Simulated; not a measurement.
# Calculated records

```
! title: CeO (Fm-3m): relaxing the cell for a phonon run
! method: DFT PBEsol+U, scalar-relativistic, plane waves, PAW
! program: unnamed code
! settings of one run: cutoff 420 eV, 12×12×12 k-mesh, Gaussian occupations, smearing width 0.01 eV, U eff Ce: 5.0 eV, Hubbard terms Ce f U_eff 5 eV
! cost: 3 runs, 11 s in all on 8 threads of Intel Xeon Platinum 8488C (Sapphire Rapids), shared host (the runs of this entry)
! notes: In doubt: warnings of the run leave room for a lower electronic state (in some of the runs), so energies may not be the lowest and differences between runs may mislead. This run has no spin polarisation, although Ce can carry a moment. The program’s warnings: filled band counts differ across k points and minimisation begun. The runs are without spin polarisation, although Ce often carries a moment. Spin-orbit coupling is left out, which can matter for the heavy elements here.
! space group after relaxation (within 0.01 Å): Fm-3m
! lattice constant a: 4.957 Å
! lattice constant b: 4.957 Å
! lattice constant c: 4.957 Å
! volume per atom: 15.2 Å³
CELL_PARAMETERS angstrom
0.00000 2.47846 2.47846
2.47846 0.00000 2.47846
2.47846 2.47846 0.00000
ATOMIC_POSITIONS crystal
Ce 0.00000 0.00000 0.00000
O 0.50000 0.50000 0.50000
```

[Logs are printed without paths, hosts, clocks, repeated set-up lines and the standing remarks that a program may print on its own settings, such as how far it seeks lower states.]

[Hosts, paths, dates, database ids (printed as entryN), source tags and the programs' standing remarks are cut or masked in the printed files.]
